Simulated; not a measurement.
## What goes wrong in a band-gap calculation: HgS (Cinnabar)

A sound PBE run on HgS (Cinnabar) is set beside faulty ones.

Method: DFT, PBE, plane waves, PAW.

## 1. Set-up

Symmetry: P3_221, No. 154, trigonal system. Conventional cell: a = 4.145 Å, b = 4.145 Å, c = 9.496 Å, α = 90.00°, β = 90.00°, γ = 120.00°. Hg has 2 S at 2.37 Å nearest. Nearest to S lie 2 Hg at 2.37 Å. Farther neighbours and most contacts between anions are not listed.

The cell and positions come from the Crystallography Open Database and are kept as given unless a step says otherwise. Spin-orbit coupling is left out unless a step names it. The default PAW set here is soft_2. Its files were made with PBE.

## 2. The sound run: PBE bands

The cheap functional maps the bands first; the places of the edges decide which points the dearer methods must see.

File input.yaml:

```yaml
crystal:
  lattice:
    - [4.145, 0.0, 0.0]
    - [-2.0725, 3.5896752987, 0.0]
    - [0.0, 0.0, 9.496]
  atoms:
    - { symbol: Hg, position: [0.7198, 0.0, 0.6666666667] }
    - { symbol: Hg, position: [0.0, 0.7198, 0.3333333333] }
    - { symbol: Hg, position: [0.2802, 0.2802, 0.0] }
    - { symbol: S, position: [0.4889, 0.0, 0.1666666667] }
    - { symbol: S, position: [0.0, 0.4889, 0.8333333333] }
    - { symbol: S, position: [0.5111, 0.5111, 0.5] }
kpoints:
  mp_grid: { grid: [6, 6, 4] }
  band_path:
    path:
      - [[0.0, 0.0, 0.0], [0.5, 0.0, 0.0], [0.33333333, 0.33333333, 0.0], [0.0, 0.0, 0.0], [0.0, 0.0, 0.5], [0.5, 0.0, 0.5], [0.33333333, 0.33333333, 0.5], [0.0, 0.0, 0.5]]
      - [[0.5, 0.0, 0.5], [0.5, 0.0, 0.0]]
      - [[0.33333333, 0.33333333, 0.5], [0.33333333, 0.33333333, 0.0]]
    npoints: 10
hamiltonian:
  xc: pbe
scf:
  occupations: { method: fermi_dirac, width: 0.02 }
  n_extra_bands: 6
output:
  eigenvalues: true
  write_density: true
  write_potential: true
  elf: true
  volumetric_format: npy
```

Launch:

```
$ dft run input.yaml --threads 3 --pin off --max-ram 92160MiB --backend cuda --events-out ev --progress --plain --runs-dir out --devices 1 --max-vram 13GiB
```

Numbers of over 12 decimals in the logs are rounded to 6 here.

What it wrote:

```text
scf.n_extra_bands = 6 over 39 filled bands (N_el = 78.0): the run solves 45 bands
GPUs: using 1 of 1 available (devices: 1).
Engine: dft, x86_64-unknown-linux-gnu
Pseudopotentials: kind: paw
Pseudopotential: Hg, paw, valence charge 20, recommended cutoff 420 eV (normal), Hg.paw
Pseudopotential: S, paw, valence charge 6, recommended cutoff 420 eV (normal), S.paw
Functional definition: PBE
  parameter kappa = 0.804
  parameter beta = 0.066725
  exchange = pbe_x(kappa = kappa, mu = beta*pi^2/3)
  correlation = pbe_c(beta = beta)
device memory: the entry about to start is reckoned to put 2.1 GiB on a device that reports 25.8 GiB free (of which the cap on the GPU budget leaves the run 13.0 GiB)
GPU FFT provider: cuFFT
GPU libraries: cuBLAS 13.8.2, cuFFT 12.4.0, cuSOLVER 12.3.4
Crystal: 6 atoms, lattice volume = 141.293 Å³
Basis set: ecut = 420 eV, 2683 PW (Γ)
Bands: 45, of which v1, the nominal top of the filled ones, is band 39 counted from 1 (38 counted from 0)
Symmetry: 6 space group operations
Space group: P3221 (ITA 154), of the structure as read, at distance tolerance 5.2e-5 Å
k-points: 24 of 144 (time reversal used)
Non-local potential: Hg, projectors of the file, l = 0: 3, l = 1: 2, l = 2: 2, l = 3: 1
Non-local potential: S, projectors of the file, l = 0: 2, l = 1: 2, l = 2: 2
PAW form: soft (Blöchl's): semilocal exchange-correlation on the pseudo side does not see the compensation charge
PAW one-centre angular grid: Hg, 590 points (default); XC on 64 Gauss nodes
PAW one-centre angular grid: S, 110 points (default); XC on 64 Gauss nodes
Initial density: superposition of atomic densities (neutral atoms: chi_scale 0, normalization atom), corrected by the library's trained network
Initial wavefunctions: pseudopotential atomic-orbital guess
GPU buffer pool allocated for 57600 grid points (all kernels)
GPU transforms: local potential and band sums: pruned to the plane-wave sphere, on 27×27×64
Functional: x = pbe(κ = 0.804, μ = 0.219515), c = pbe(β = 0.066725)
SCF iter   1: F=—  HF=-44147.269114 eV  |F-HF|=—  |Δ(HF+E_count)|=         —  Δρ=1.49e-3  dr2=2.16e-3  ethr=1.77e-3  ⟨swp⟩=7.6  Hψ=4391  notcnv=0
preconditioner: auto → Resta (q_TF=auto, 2.471 Å⁻¹)  ε∞=6.6  [insulator: Δε(μ)=1.413 eV  Ē_g=9.672 eV  σ=0.020 eV  W_gap=1.00  n_scr=36 (ndim 8)  ℏωp=23.0 eV  f_vac=0.026  D(μ)=0.00/eV (n_scr^D=0)  ε∞_Penn≈6.6]
SCF iter   2: F=—  HF=-44147.270880 eV  |F-HF|=—  |Δ(HF+E_count)|=   1.77e-3  Δρ=7.57e-4  dr2=4.60e-4  ethr=2.76e-6  ⟨swp⟩=2.5  Hψ=2222  notcnv=0  defer=19
SCF iter   3: F=—  HF=-44147.271704 eV  |F-HF|=—  |Δ(HF+E_count)|=   8.24e-4  Δρ=1.67e-4  dr2=3.23e-5  ethr=5.89e-7  ⟨swp⟩=2.0  Hψ=1702  notcnv=0  defer=19
SCF iter   4: F=—  HF=-44147.272419 eV  |F-HF|=—  |Δ(HF+E_count)|=   7.15e-4  Δρ=4.04e-5  dr2=2.61e-6  ethr=4.14e-8  ⟨swp⟩=2.0  Hψ=1704  notcnv=0  defer=19
SCF iter   5: F=—  HF=-44147.272421 eV  |F-HF|=—  |Δ(HF+E_count)|=   1.22e-6  Δρ=1.19e-5  dr2=2.41e-7  ethr=3.35e-9  ⟨swp⟩=2.3  Hψ=1730  notcnv=0  defer=19
SCF iter   6: F=-44147.272421 eV  HF=-44147.272421 eV  |F-HF|=1.21e-8  |Δ(HF+E_count)|=   1.25e-7  Δρ=3.40e-6  dr2=1.92e-8  ethr=1.28e-10  ⟨swp⟩=7.5  Hψ=3080  notcnv=0
SCF 1 converged in 6 iterations: F = -44147.272421 eV  dr2 = 1.92e-8
[...]
device memory: the entry about to start is reckoned to put 2.4 GiB on a device that reports 25.8 GiB free (of which the cap on the GPU budget leaves the run 13.0 GiB)
NSCF: frozen V_eff on 93 k-points
SCF converged after 6 iterations
Free energy (F): -44147.272421 eV
Harris-Foulkes:  -44147.272421 eV  (|F-HF|=1.21e-8)
Internal energy: -44147.272421 eV  (E = F + TS)
E sigma→0 (E₀):  -44147.272421 eV
Fermi energy:    9.648524 eV
--- Per-component energies (eV) ---
  E_band       = -1423.340844
  E_kinetic    = 2130.964629
  E_local      = -9767.160818  (includes V_loc(G=0)·N_el)
  E_nonlocal   = 303.552009
  E_hartree    = 4147.620387
  E_xc         = -952.212988
  E_vxc        = -1048.658047  (∫ρ·V_xc dr)
  E_paw        = -31633.418500  (= ΣΔE_a)
  E_vpaw       = -1337.274508  (= ΣTr[D̂ρ^β])
  E_aug_tail   = 0.002792  (compensation charges beyond the density's cutoff)
  E_ewald      = -8376.619933
  E_smearing   = -0.000000  (= −TS)
  E_closure    = -0.000000  (closes the sum)
  Σ components = -44147.272421   (vs F -44147.272421, Δ=0.00e0)
--- Band table (eV; the first three rows and the last of 24) ---
  k-point 0: bands = [... 35 lower, 7.5240, 8.5759, 8.8955, 8.8955, 10.3435, 12.2858, 12.2858, 13.8294, ... 2 higher]
  k-point 1: bands = [... 35 lower, 7.6520, 8.7262, 8.8456, 8.9295, 10.6051, 11.9650, 12.0886, 13.7231, ... 2 higher]
  k-point 2: bands = [... 35 lower, 7.6164, 8.8232, 8.8916, 8.8916, 11.2639, 11.2639, 11.9392, 13.7466, ... 2 higher]
  k-point 23: bands = [... 35 lower, 6.8919, 6.9634, 6.9634, 8.3438, 11.6695, 12.3242, 12.3242, 13.8637, ... 2 higher]
```

Run time: 9.9 s. Hardware: 1 × NVIDIA H100 80GB HBM3 (shared by 6 runs) with 3 threads of AMD EPYC 7R13 (Zen 3), shared host; peak memory 0.94 GiB.

Numbers from this step:

```
filled bands         : 39
gap                  : 1.414 eV
valence top at       : k = (0.000, 0.000, 0.300)
conduction bottom at : Γ
least direct gap     : 1.448 eV
```

The gap is indirect, with the least direct gap 0.03 eV higher.

## 3. Faulty input 1

input.yaml, the sections that differ from step 2:

```yaml
kpoints:
  mp_grid: { grid: [6, 6, 4] }
  KSPACING: 0.2
scf:
  occupations: { method: fixed }
  n_extra_bands: 6
output:
  eigenvalues: true
# crystal, hamiltonian: as in step 2
```

Launch:

```
$ dft run input.yaml --threads 3 --pin off --max-ram 92160MiB --backend cpu --events-out ev --progress --plain --runs-dir out
```

What it wrote:

```text
Error: YAML parse error: error: line 15 column 3: unknown field `KSPACING`, expected one of mp_grid, list, band_path, initial_grid, further_shifts
  --> <input>:15:3
   |
13 | kpoints:
14 |   mp_grid: { grid: [6, 6, 4] }
15 |   KSPACING: 0.2
   |   ^ unknown field `KSPACING`, expected one of mp_grid, list, band_path, initial_grid, further_shifts
16 | hamiltonian:
17 |   xc: pbe
   |
```

Wall time 0.05 s (3 threads); peak memory 0.026 GiB.

**Question.** What is wrong here?

The run ended with an error.

The program's message: “Error: YAML parse error: error: line 15 column 3: unknown field `KSPACING`, expected one of mp_grid, list, band_path, initial_grid, further_shifts”

The fault: a key or word of another program. The word belongs to another program; here the wavefunction cutoff is basis.ecutwfc, the mesh kpoints.mp_grid and the screened hybrid hse06.

## 4. Faulty input 2

input.yaml, the sections that differ from step 3:

```yaml
kpoints:
  mp_grid: { grid: [6, 6, 4] }
  band_path:
    path:
      - [0.0, 0.0, 0.0]
      - [0.5, 0.0, 0.0]
      - [0.33333333, 0.33333333, 0.0]
      - [0.0, 0.0, 0.5]
      - [0.5, 0.0, 0.5]
      - [0.33333333, 0.33333333, 0.5]
      - [0.0, 0.0, 0.3]
    npoints: 1
scf:
  occupations: { method: fermi_dirac, width: 0.02 }
  n_extra_bands: 6
  max_iter: 60
output:
  eigenvalues: true
  write_density: true
  write_potential: true
  elf: true
  volumetric_format: npy
basis:
  ecutwfc: 80
# crystal, hamiltonian: as in step 3
```

Launch:

```
$ dft run input.yaml --threads 3 --pin off --max-ram 92160MiB --backend cuda --events-out ev --progress --plain --runs-dir out --devices 1 --max-vram 13GiB
```

What it wrote:

```text
Warning: basis.ecutwfc = 80 eV is below the records' recommended 420 eV, and the density's cutoff is lower with it unless basis.ecutrho_ratio is high enough to keep the records' density cutoff: compare with a run at a higher cutoff
Warning: basis.ecutrho_ratio 4 (ecutrho = 320 eV, dense FFT grid 15×15×30): the grid does not resolve the core-correction charge of S (measure 2.92 e/Å^2.5), Hg (0.88); warned from 0.08. The energy and each atom's force then go with where the atoms sit on the grid: [figures from the program's tests cut] If this deck is also warned that a cutoff or its ratio is below what is recommended, mend that before anything belo [...]
[...]
GPUs: using 1 of 1 available (devices: 1).
[...]
GPU FFT provider: cuFFT
GPU libraries: cuBLAS 13.8.2, cuFFT 12.4.0, cuSOLVER 12.3.4
Crystal: 6 atoms, lattice volume = 141.293 Å³
Basis set: ecut = 80 eV, 211 PW (Γ)
Bands: 45, of which v1, the nominal top of the filled ones, is band 39 counted from 1 (38 counted from 0)
[... 1 set-up line left out ...]
[...]
k-points: 24 of 144 (time reversal used)
[...]
GPU buffer pool allocated for 6750 grid points (all kernels)
[...]
SCF iter   1: F=—  HF=-43423.291069 eV  |F-HF|=—  |Δ(HF+E_count)|=         —  Δρ=8.51e-1  dr2=1.13e3  ethr=1.77e-3  ⟨swp⟩=7.2  Hψ=4236  notcnv=0
[...]
SCF iter   9: F=-42725.181868 eV  HF=-42725.181868 eV  |F-HF|=2.98e-10  |Δ(HF+E_count)|=   3.36e-8  Δρ=6.29e-7  dr2=6.15e-10  ethr=4.42e-11  ⟨swp⟩=1.0  Hψ=2628  notcnv=0
SCF 1 converged in 9 iterations: F = -42725.181868 eV  dr2 = 6.15e-10
[...]
NSCF: frozen V_eff on 7 k-points
SCF converged after 9 iterations
Free energy (F): -42725.181868 eV
[...]
Internal energy: -42725.181157 eV  (E = F + TS)
E sigma→0 (E₀):  -42725.181512 eV
Entropy (-TS):   -0.000710 eV (-0.118 meV/atom)
Fermi energy:    14.646521 eV
[...]
--- Band table (eV; the first three rows and the last of 24) ---
  k-point 0: bands = [... 35 lower, 12.0482, 13.8123, 14.5619, 14.5619, 14.9990, 17.4856, 17.4856, 18.1206, ... 2 higher]
  k-point 1: bands = [... 35 lower, 12.2979, 14.0694, 14.2806, 14.8373, 15.5204, 16.5928, 17.0708, 18.7233, ... 2 higher]
  k-point 2: bands = [... 35 lower, 12.6415, 14.4817, 14.9053, 14.9053, 16.0531, 16.0531, 17.1205, 19.4204, ... 2 higher]
  k-point 23: bands = [... 35 lower, 11.1317, 11.3423, 11.3423, 12.7940, 15.2637, 15.6123, 15.6123, 18.7463, ... 2 higher]
```

The job ended after 4.4 s (1 × NVIDIA H100 80GB HBM3 (shared by 6 runs) with 3 threads; peak memory 0.92 GiB).

It printed:

```
Fermi energy     : 14.65 eV
gap              : -0.3133 eV
least direct gap : 0.4370 eV
```

What is wrong here?

The run ended normally, though the input holds a fault or crude settings.

The fault: cutoff far too low. The basis can't hold the pseudo-orbitals, so levels and energy are far off. The gap by band count reads -0.31 eV (the bands overlap) against 1.41 eV.

## 5. Faulty input 3

input.yaml, the sections that differ from step 4:

```yaml
kpoints:
  mp_grid: { grid: [1, 1, 1] }
scf:
  occupations: { method: fermi_dirac, width: 0.02 }
  n_extra_bands: 6
output:
  eigenvalues: true
# crystal, hamiltonian: as in step 4
# basis: removed
```

What it wrote:

```text
[...]
GPUs: using 1 of 1 available (devices: 1).
[...]
GPU FFT provider: cuFFT
GPU libraries: cuBLAS 13.8.2, cuFFT 12.4.0, cuSOLVER 12.3.4
Crystal: 6 atoms, lattice volume = 141.293 Å³
Basis set: ecut = 420 eV, 2683 PW (Γ)
Bands: 45, of which v1, the nominal top of the filled ones, is band 39 counted from 1 (38 counted from 0)
[... 1 set-up line left out ...]
[...]
k-points: 1
[...]
GPU buffer pool allocated for 57600 grid points (all kernels)
[...]
SCF iter   1: F=—  HF=-44139.368865 eV  |F-HF|=—  |Δ(HF+E_count)|=         —  Δρ=3.55e-2  dr2=2.75e0  ethr=1.77e-3  ⟨swp⟩=9.0  Hψ=201  notcnv=0
[...]
SCF iter   8: F=-44138.497293 eV  HF=-44138.497293 eV  |F-HF|=1.07e-8  |Δ(HF+E_count)|=   4.88e-7  Δρ=3.86e-6  dr2=2.27e-8  ethr=1.28e-10  ⟨swp⟩=9.0  Hψ=136  notcnv=0
SCF 1 converged in 8 iterations: F = -44138.497293 eV  dr2 = 2.27e-8
[...]
SCF converged after 8 iterations
Free energy (F): -44138.497293 eV
[...]
Internal energy: -44138.497293 eV  (E = F + TS)
E sigma→0 (E₀):  -44138.497293 eV
Fermi energy:    10.239300 eV
[...]
--- Band table (eV) ---
  k-point 0: bands = [... 35 lower, 8.2758, 9.3850, 9.6896, 9.6896, 10.7751, 12.6269, 12.6269, 14.0657, ... 2 higher]
```

Wall time 3.1 s (1 × NVIDIA H100 80GB HBM3 (shared by 6 runs) with 3 threads); peak memory 0.83 GiB.

It printed:

* Fermi energy: 10.24 eV
* gap: 1.086 eV
* least direct gap: 1.086 eV

Question: What is wrong here?

The run ended normally, though the input holds a fault or crude settings.

The fault: gap read at the zone centre alone. One k point gives a poor density, and only the levels at Γ. The gap by band count reads 1.09 eV against 1.41 eV.

## 6. Faulty input 4

input.yaml, the sections that differ from step 5:

```yaml
kpoints:
  mp_grid: { grid: [6, 6, 4] }
  band_path:
    path:
      - [0.0, 0.0, 0.0]
      - [0.5, 0.0, 0.0]
      - [0.33333333, 0.33333333, 0.0]
      - [0.0, 0.0, 0.5]
      - [0.5, 0.0, 0.5]
      - [0.33333333, 0.33333333, 0.5]
      - [0.0, 0.0, 0.3]
    npoints: 1
scf:
  occupations: { method: fermi_dirac, width: 0.05 }
  n_extra_bands: 6
  max_iter: 60
output:
  eigenvalues: true
  write_density: true
  write_potential: true
  elf: true
  volumetric_format: npy
total_charge: -1
# crystal, hamiltonian: as in step 5
```

What it wrote:

```text
[...]
GPUs: using 1 of 1 available (devices: 1).
[...]
GPU FFT provider: cuFFT
GPU libraries: cuBLAS 13.8.2, cuFFT 12.4.0, cuSOLVER 12.3.4
Crystal: 6 atoms, lattice volume = 141.293 Å³
Basis set: ecut = 420 eV, 2683 PW (Γ)
Bands: 46, of which v1, the nominal top of the filled ones, is band 40 counted from 1 (39 counted from 0)
[... 1 set-up line left out ...]
[...]
k-points: 24 of 144 (time reversal used)
[...]
GPU buffer pool allocated for 57600 grid points (all kernels)
[...]
SCF iter   1: F=—  HF=-44137.746057 eV  |F-HF|=—  |Δ(HF+E_count)|=         —  Δρ=5.12e-2  dr2=4.72e0  ethr=1.77e-3  ⟨swp⟩=7.1  Hψ=4462  notcnv=0
[...]
SCF iter   9: F=-44136.233006 eV  HF=-44136.233006 eV  |F-HF|=3.86e-9  |Δ(HF+E_count)|=   3.44e-8  Δρ=2.00e-6  dr2=5.14e-9  ethr=1.27e-10  ⟨swp⟩=3.0  Hψ=2524  notcnv=0
SCF 1 converged in 9 iterations: F = -44136.233006 eV  dr2 = 5.14e-9
[...]
SCF converged after 9 iterations
Free energy (F): -44136.233006 eV
[...]
Internal energy: -44136.206879 eV  (E = F + TS)
E sigma→0 (E₀):  -44136.219942 eV
Entropy (-TS):   -0.026127 eV (-4.355 meV/atom)
Fermi energy:    11.212468 eV
[...]
--- Band table (eV; the first three rows and the last of 24) ---
  k-point 0: bands = [... 36 lower, 8.5800, 8.9078, 8.9078, 10.3433, 12.1749, 12.1749, 13.7700, 13.7700, ... 2 higher]
  k-point 1: bands = [... 36 lower, 8.7364, 8.8554, 8.9450, 10.5992, 11.9226, 11.9244, 13.6995, 14.3983, ... 2 higher]
  k-point 2: bands = [... 36 lower, 8.8321, 8.9079, 8.9079, 11.2474, 11.2474, 11.7623, 13.7250, 14.6931, ... 2 higher]
  k-point 23: bands = [... 36 lower, 6.9227, 6.9227, 8.3227, 11.6167, 12.3075, 12.3075, 13.7275, 13.7275, ... 2 higher]
```

Wall time 6 s (1 × NVIDIA H100 80GB HBM3 (shared by 6 runs) with 3 threads); peak memory 0.94 GiB.

It printed:

| Property | Result |
| --- | --- |
| Fermi energy | 11.21 eV |

Question: What is wrong here?

The run ended normally, though the input holds a fault or crude settings.

The fault: a charged cell. The added or removed charge fills or empties states, and the cell is no longer the neutral crystal; it is another system.

## 7. Outcome

| Property | Result |
| --- | --- |
| sound run | gap 1.41 eV |
| a key or word of another program | refused |
| cutoff far too low | converged, gap -0.31 eV |
| gap read at the zone centre alone | converged, gap 1.09 eV |
| a charged cell | converged |

2 of the 4 faulty inputs ran to the end and printed a gap: a normal exit is no proof of a sound input, and warnings, forces and pressure in the log are worth a look.

[Paths, hosts, dates, memory and timing lines, banners, echoed tables and standing remarks are left out of the program output.]

[Logs are printed without paths, hosts, clocks, repeated set-up lines and the standing remarks that a program may print on its own settings, such as how far it seeks lower states.]

[Runs of the session that timed out or met a known fault of the program may be left out.]

[Cells called generated may have been cut or substituted from an entry of the Crystallography Open Database or the Materials Project.]

[Hosts, paths, dates, database ids (printed as entryN), source tags and the programs' standing remarks are cut or masked in the printed files.]
